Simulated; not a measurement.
# Charge state 0 of Fe_Si in SiC (F-43m), part 2 of 2

Aim: the structure, spin and electronic states of Fe_Si in SiC (F-43m) with charge 0. The model is a cell of 54 host atoms with 1 Si taken out and 1 Fe put in.

Plane-wave PAW DFT, r2SCAN; relaxation and single points of a defect supercell.

So far: The structure; Relaxation, r2SCAN.

## 3. Single point

Level of this step: plane-wave PAW DFT, r2SCAN; single point of a neutral defect supercell on the structure relaxed with r2SCAN; PAW set soft_1.

This run also reports how far each state near the gap is spread.

Contents of q0.point/input.yaml:

```yaml
crystal:
  checkpoint: "../q0.relax.run"
  host: checkpoint
basis:
  ecutwfc: 500
  xc_grid: 2
hamiltonian:
  xc: r2scan
  pseudopotentials: { kind: paw, paw: { folder: soft_1 } }
kpoints:
  mp_grid: { grid: [2, 2, 2], shift: [0.5, 0.5, 0.5] }
scf:
  occupations: { method: fixed }
  max_iter: 80
output:
  forces: true
  eigenvalues: true
  charged_corrections:
    epsilon: 7.06
    static_epsilon: 10.43
    defect_position: [0.333333, 0.666667, 0.666667]
  eigenstates: { localisation: true }
  populations: true
  band_densities: [{ bands: [v1, v1] }, { bands: [c1, c1] }]
  write_density: true
  write_potential: true
  volumetric_format: npy
checkpoint:
  read: "../q0.relax.run"
  write: "../q0.point.run"
  compress: false
  write_wavefunctions: false
  write_every: 100000
```

The run is started by

```console
dft run input.yaml --threads 4 --pin off --max-ram 7536MiB --backend cpu --events-out ev --progress --plain --runs-dir out
```

Numbers of over 12 decimals in the logs are rounded to 6 here.

The program printed:

```text
[...]
Warning: at least one further symmetry operation maps every atom of the structure, as the run holds it, onto an atom to within 2.65e-5 (fractional), and is not used: no operation is sought that the atoms, as the run holds them, miss by more than 2.00e-5, [...]
crystal.checkpoint: the structure is that of <dir>, a `relax` run, at its step 5: its result, under r2scan at a charge of 0 e; 54 atoms read, 0 with a starting moment; crystal.structure_sha256 for this input is
[...]
Crystal: 54 atoms, lattice volume = 558.142 Å³
Basis set: ecut = 500 eV, 14163 PW (Γ), exchange–correlation on 144×144×144 points (8 copies of the dense FFT grid, shifted against one another)
Bands: 168, of which v1, the nominal top of the filled ones, is band 114 counted from 1 (113 counted from 0)
Symmetry: 1 space group operations
[...]
k-points: 4 of 8 (time reversal used)
[...]
Stability of the state it starts from, as read at its close in the unpolarized treatment: not read negative (Ritz values of 1 − χ₀K, real part plus size of imaginary part, from 1.1 to 1.6, by its mixing steps under no symmetry)
[...]
SCF iter   1: F=—  HF=-27909.014604 eV  |F-HF|=—  |Δ(HF+E_count)|=         —  Δρ=1.13e-6  dr2=4.71e-9  dr2_τ=1.65e-10  ethr=6.55e-12  ⟨swp⟩=3.0  Hψ=1578  notcnv=0
[...]
SCF iter   2: F=-27909.014604 eV  HF=-27909.014604 eV  |F-HF|=6.51e-9  |Δ(HF+E_count)|=   1.96e-9  Δρ=1.27e-6  dr2=8.57e-9  dr2_τ=1.60e-10  ethr=2.07e-12  ⟨swp⟩=7.8  Hψ=3259  notcnv=0
SCF 1 converged in 2 iterations: F = -27909.014604 eV  dr2 = 8.57e-9
[...]
SCF converged after 2 iterations
Free energy (F): -27909.014604 eV
[...]
Internal energy: -27909.014604 eV  (E = F + TS)
E sigma→0 (E₀):  -27909.014604 eV
Fermi energy:    10.085763 eV
[...]
--- Forces (eV/Å), atoms counted from 1 ---
  atom   1  Si     0.00011581    -0.00033115     0.00096613
  atom   2  C      0.00164540    -0.00084102     0.00079204
  [... 10 atoms left out ...]
  atom  13  Si    -0.00074760    -0.00013716    -0.00341925
  [... 3 atoms left out ...]
  atom  17  Si     0.00015159    -0.00076965    -0.00128614
  atom  18  C     -0.00114362    -0.00055868     0.00117291
  [... 6 atoms left out ...]
  atom  25  Si     0.00024048    -0.00049576    -0.00161096
  [... 3 atoms left out ...]
  atom  29  Si    -0.00021242     0.00032657    -0.00042311
  atom  30  C     -0.00517097     0.00450580    -0.00410413
  atom  31  Si    -0.00029665     0.00168601    -0.00148458
  [... 2 atoms left out ...]
  atom  34  C      0.00171048     0.00025127    -0.00128656
  atom  35  Fe     0.01186493     0.00050659     0.01281233
  atom  36  C     -0.00739241    -0.00721621    -0.00677371
  [... 18 atoms left out ...]
  max |Σ_I F_I| component: 3.37e-3 eV/Å
--- Band table (eV) ---
[...]
[... further k-points left out ...]
--- Löwdin populations: 54 sites ---
  site symbol       q [e]
     0     Si      2.9458
     1      C      4.9700
  [... 10 atoms left out ...]
    12     Si      2.9684
  [... 3 atoms left out ...]
    16     Si      2.9678
    17      C      4.8901
  [... 6 atoms left out ...]
    24     Si      2.9684
  [... 3 atoms left out ...]
    28     Si      2.9678
    29      C      4.8900
    30     Si      2.9682
  [... 2 atoms left out ...]
    33      C      4.8901
    34     Fe     15.1344
    35      C      4.8888
  [... 18 atoms left out ...]
  spilling = 0.009508 (of n_electrons = 228.000000)
--- Band densities, each state counted as filled ---
  window                                       electrons  max residual (eV)  cut levels
  bands: [v1, v1]                               2.000000             3.4e-9           1
  bands: [c1, c1]                               2.000000             1.1e-4           0
```

Run time: 26 s. Hardware: 4 threads of Arm Neoverse V1, shared host; peak memory 2.5 GiB; 1.7 min of CPU time.

From eigenstates.tsv, first k-point; energies on the run's zero. The participation number counts the atoms that a state is spread over, of 54; bands count from 0.

```csv
spin,band,energy (eV),occupation,participation,largest share on,share
both,108,8.746,2.00,40.1,C32,0.05
both,109,8.746,2.00,40.1,C24,0.05
both,110,9.242,2.00,35.4,C38,0.04
both,111,9.243,2.00,35.4,C38,0.04
both,112,9.931,2.00,2.3,Fe35,0.65
both,113,9.931,2.00,2.3,Fe35,0.65
both,114,11.546,0.00,5.1,Fe35,0.42
both,115,11.837,0.00,6.3,Fe35,0.36
both,116,11.838,0.00,6.3,Fe35,0.36
both,117,12.513,0.00,46.5,Fe35,0.05
both,118,12.546,0.00,44.1,Fe35,0.06
```

Under r2SCAN at the first k-point of a 2×2×2 shifted mesh, the highest filled state is spread over 2 of 54 atoms, and the lowest empty one, 1.61 eV above it, is spread over 5 of 54 atoms.

Löwdin populations of the atoms near the centre, and their excess over far atoms of the same element, which can also hold differences between inequivalent host sites (the log counts sites from 0):

```csv
atom,distance from the centre (Å),electrons,excess
Fe35,0.01,15.134,-
C18,1.89,4.890,-0.074
C30,1.89,4.890,-0.075
C36,1.90,4.889,-0.076
C34,1.90,4.890,-0.074
Si13,3.07,2.968,0.022
Si25,3.08,2.968,0.022
Si17,3.08,2.968,0.021
```

Smooth density of the highest filled band in the ac plane at fractional y = 0.667, through the centre, with atoms of Si and Fe within 0.45 Å of it.

Ten steps, logarithmic in the rise over the least value, from '_' (0.0 Å⁻³) to '@' (1.9 Å⁻³), each cell a mean:
```
____________________________________________________
__..________________..______________________________
......____________......____________________________
__....______________....____________________________
__....______....______....__________________________
__....____..::----::______....______________________
__....____..--##%%**--______....____________________
____________--##@@@@**::____________________________
____________..++%%@@##--..__________________________
______________::==**++--..__________________________
________________....::..____________________________
____________________________________________________
____________________________________________________
____________________..........______________________
____________________............____________________
____________________________....____________________
____________________________________________________
____________________________________________________
____________________________________________________
____________________________________________________
____________________________________________________
____________________________________________________
____________________________________________________
____________________________________________________
```
Columns run along a (9.2 Å), rows up along c (9.2 Å). Atoms in or near the plane, at fractional coordinates: Si at (0.00, 0.00), Si at (0.00, 0.33), Si at (0.00, 0.67), Si at (0.33, 0.00), Si at (0.33, 0.33), Fe at (0.33, 0.67), Si at (0.67, 0.00), Si at (0.67, 0.33), Si at (0.67, 0.67).

Smooth density of the lowest empty band in the ac plane at fractional y = 0.667, through the centre, with atoms of Si and Fe within 0.45 Å of it.

Ten steps, logarithmic in the rise over the least value, from '0' (0.00 × 1e-1 Å⁻³) to '9' (9.44 × 1e-1 Å⁻³), each cell a mean:
```
00000000000000000000000011
10011111001110000000000011
11011111101111000000000011
11011222111111100000000011
11111233321111110000000011
11111135531211110000000001
10011147873111010000000000
00001248997321100000000000
00001236897532110000000000
00001124576432110000000000
00000112232222110000000000
00000011111111110000000000
00000001111111110000000000
00000000000111000000000000
00000000000111000000000000
00000000001111110000000000
00000000000111111000000000
00000000000011111000000000
00000000000000000000000000
00000000000000000000000000
00000000000000000000110000
00000000000100000000010000
00000000000000000000000000
00000000000000000000000000
```
Columns run along a (9.2 Å), rows up along c (9.2 Å). Atoms in or near the plane, at fractional coordinates: Si at (0.00, 0.00), Si at (0.00, 0.33), Si at (0.00, 0.67), Si at (0.33, 0.00), Si at (0.33, 0.33), Fe at (0.33, 0.67), Si at (0.67, 0.00), Si at (0.67, 0.33), Si at (0.67, 0.67).

Electrostatic potential energy in the ac plane at fractional y = 0.667, through the centre, with atoms of Si and Fe within 0.45 Å of it. With pseudopotentials it is smooth inside the atoms' cores, unlike the true potential.

Ten even steps from '0' (-27 eV) to '9' (11 eV), each cell a mean:
```
41279972240489961330699841
10379997311489996201699985
76789999876799999866899999
98899999998899999988899999
98669988997679988986689888
67657852368668743577568743
14788820005888710126888501
61489940000699822622899614
41279972000389961330699841
11379997300489996211699984
76789999876799999866899999
98889999998899999988899999
98668988897679988986689888
67657853467668743577568743
14778830115778710126788501
61489841541699822622899614
41279972240489961330699841
11379997311489996211699984
76789999876799999866899999
98889999998899999988899999
98668988897579988986689888
67657853477568743577568743
14788830115888710127888501
61489841641799822722899614
```
Columns run along a (9.2 Å; values clipped at the 3rd and 97th percentile), rows up along c (9.2 Å). Atoms in or near the plane, at fractional coordinates: Si at (0.00, 0.00), Si at (0.00, 0.33), Si at (0.00, 0.67), Si at (0.33, 0.00), Si at (0.33, 0.33), Fe at (0.33, 0.67), Si at (0.67, 0.00), Si at (0.67, 0.33), Si at (0.67, 0.67).

From the caveats of place-levels on the r2SCAN run of this state at a 2×2×2 shifted mesh, each cut to its opening words:

- charge 0: its alignment with the host at atomic sites is doubtful: the mean over the far sites moves by -0.0566 eV from their farther parts to their nearer, more than [...]

## 4. Summary of results

```json
{
  "charge": "0",
  "total moment": "none, the run has no spin polarisation",
  "energy gained in the first finished relaxation of this state as set up": "1.73 eV, from the randomly displaced start",
  "largest displacement from the ideal sites": "0.01 Å",
  "neighbours of Fe35": "C 1.90, C 1.90, C 1.90, C 1.90, Si 3.08, Si 3.08, Si 3.08, Si 3.08, Si 3.08, Si 3.08, Si 3.08, Si 3.08, Si 3.08, Si 3.08 Å",
  "move of Fe35 off its site": "0.00 Å",
  "highest filled state at the first k-point": "spread over 2 of 54 atoms",
  "lowest empty state at the first k-point": "1.61 eV above it, spread over 5 of 54 atoms"
}
```

At charge 0 the cell relaxes by 1.73 eV from its start (a figure that depends in part on that start) in its first finished relaxation; after the last one (r2SCAN) atoms stand up to 0.01 Å from the ideal sites; at the first k-point the highest filled state is spread over 2 of 54 atoms and the lowest empty one lies 1.61 eV above it. place-levels (r2SCAN) holds charge 0 at 0 μB (lowest) and 2 μB (0.32 eV over the lowest), and puts (+1/0) at 0.51 eV and (0/−1) at 1.87 eV (with band filling) above the valence top, with a gap of 1.71 eV. The energy fell by 1.733 eV from the randomly displaced start; against the sites as typed, C36 ends farthest off, by 0.01 Å, once the mean shift is taken out. Keep in mind: r2SCAN makes the gap too small and tends to spread out bound carriers.

[Logs are printed without paths, hosts, clocks, repeated set-up lines and the standing remarks that a program may print on its own settings, such as how far it seeks lower states.]

[Hosts, paths, dates, database ids (printed as entryN), source tags and the programs' standing remarks are cut or masked in the printed files.]

[A defect's name tells the site on which it was built; relaxed atoms can leave that site.]

[For some hosts the program warned that the k-mesh of the response run may be too coarse for force constants and the static dielectric constant; such warnings are not shown here.]
